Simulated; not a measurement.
## Magnetic state of CrCl3 from several starts: cost of one run

LDA with U = 3.5 eV on Cr d; plane-wave spin-polarised DFT, collinear, default PAW files, self-consistent single point. The cell holds 8 atoms.

The shells start from the occupation matrices of the lowest run so far, in the hope that the orders share one orbital state.

Contents of input.yaml:

```yaml
crystal:
  lattice:
    - [5.9959697142, 0.0, 0.0]
    - [-2.9939539373, 5.1951073216, 0.0]
    - [-0.9521325814, -1.6335001831, 5.9990567184]
  atoms:
    - { symbol: Cr, position: [0.16669417, 0.83326796, 0.99999691], spin: 3.0 }
    - { symbol: Cr, position: [0.83330583, 0.16673204, 3.09e-06], spin: -3.0 }
    - { symbol: Cl, position: [0.07390778, 0.42990995, 0.77754879] }
    - { symbol: Cl, position: [0.5703443, 0.9256745, 0.22233403] }
    - { symbol: Cl, position: [0.78631975, 0.78664955, 0.77657974] }
    - { symbol: Cl, position: [0.21368025, 0.21335045, 0.22342026] }
    - { symbol: Cl, position: [0.4296557, 0.0743255, 0.77766597] }
    - { symbol: Cl, position: [0.92609222, 0.57009005, 0.22245121] }
magnetization:
  spin_polarized: true
kpoints:
  mp_grid: { grid: [6, 6, 6] }
hamiltonian:
  xc: lda
  hubbard:
    occupation_matrices:
      a0_more:
        matrix:
          - [0.9875, 0.0003, 0.0007, -0.0003, 0.0005]
          - [0.0003, 0.6167, 0.0008, 0.2606, -0.0004]
          - [0.0007, 0.0008, 0.6175, -0.0002, -0.2607]
          - [-0.0003, 0.2606, -0.0002, 0.8059, 0.0005]
          - [0.0005, -0.0004, -0.2607, 0.0005, 0.8054]
      a0_less:
        matrix:
          - [0.0706, -0.0001, -0.0002, 0.0001, -0.0002]
          - [-0.0001, 0.1841, -0.0002, -0.0764, 0.0002]
          - [-0.0002, -0.0002, 0.1839, 0.0, 0.0765]
          - [0.0001, -0.0764, 0.0, 0.1317, -0.0002]
          - [-0.0002, 0.0002, 0.0765, -0.0002, 0.1319]
      a1_more:
        matrix:
          - [0.9875, 0.0003, 0.0007, -0.0003, 0.0005]
          - [0.0003, 0.6167, 0.0008, 0.2606, -0.0004]
          - [0.0007, 0.0008, 0.6175, -0.0002, -0.2607]
          - [-0.0003, 0.2606, -0.0002, 0.8059, 0.0005]
          - [0.0005, -0.0004, -0.2607, 0.0005, 0.8054]
      a1_less:
        matrix:
          - [0.0706, -0.0001, -0.0002, 0.0001, -0.0002]
          - [-0.0001, 0.1841, -0.0002, -0.0764, 0.0002]
          - [-0.0002, -0.0002, 0.1839, 0.0, 0.0765]
          - [0.0001, -0.0764, 0.0, 0.1317, -0.0002]
          - [-0.0002, 0.0002, 0.0765, -0.0002, 0.1319]
    sites:
      - { site: 0, l: d, u_eff: 3.5, starting_ns: [{ spin: up, occupation_matrix: a0_more }, { spin: down, occupation_matrix: a0_less }] }
      - { site: 1, l: d, u_eff: 3.5, starting_ns: [{ spin: up, occupation_matrix: a1_less }, { spin: down, occupation_matrix: a1_more }] }
    projectors: ortho-atomic
scf:
  occupations: { method: fermi_dirac, width: 0.1 }
  lower_state_search: "off"
checkpoint:
  write: ground.run
  compress: false
  write_wavefunctions: false
  write_every: 100000
output:
  write_density: true
  write_potential: true
  elf: true
  volumetric_format: npy
```

The run is started by

```bash
$ dft run input.yaml --threads 4 --pin off --max-ram 8192MiB --backend cpu --events-out ev --progress --plain --runs-dir out
```

The cutoff in use is 420 eV. For reference, a run of the same kind (16 atoms, 56 k-points, 92 bands, 7,295 plane waves and two spins; 15 SCF cycles) took 81 s and 3.3 GiB on the same hardware.

Q: Estimate wall time and peak memory on 4 threads of Arm Neoverse V2, shared host.

A cutoff of 420 eV is a sphere of radius 10.5 Å⁻¹, so a cell of 187 Å³ holds about V·G³/6π² = 3,652 plane waves. Symmetry cuts the 6×6×6 mesh from 216 to 112 points. The run has 112 k-points, 46 bands, 3,647 plane waves and two spins. Taking the work of a cycle as k-points × spins × bands × plane waves, that is 0.5 times the reference, or 41 s at the reference's 15 cycles. The run needed as many. One copy of the wavefunctions takes 0.56 GiB at 16 bytes a coefficient, against 1.1 GiB in the reference; grids, projectors and work arrays come on top. Measured: about 65 s, with a peak of 1.7 GiB. The run took longer than this simple count says.

[Logs and program files are shortened in this print: banners, set-up blocks, solver, clock and traceback lines can be left out without a mark of their own.]

[Logs are printed without paths, hosts, clocks, repeated set-up lines and the standing remarks that a program may print on its own settings, such as how far it seeks lower states.]

[Hosts, paths, dates, database ids (printed as entryN), source tags and the programs' standing remarks are cut or masked in the printed files.]

[Where a cell is said to come from a database of computed structures, the database is the Materials Project.]
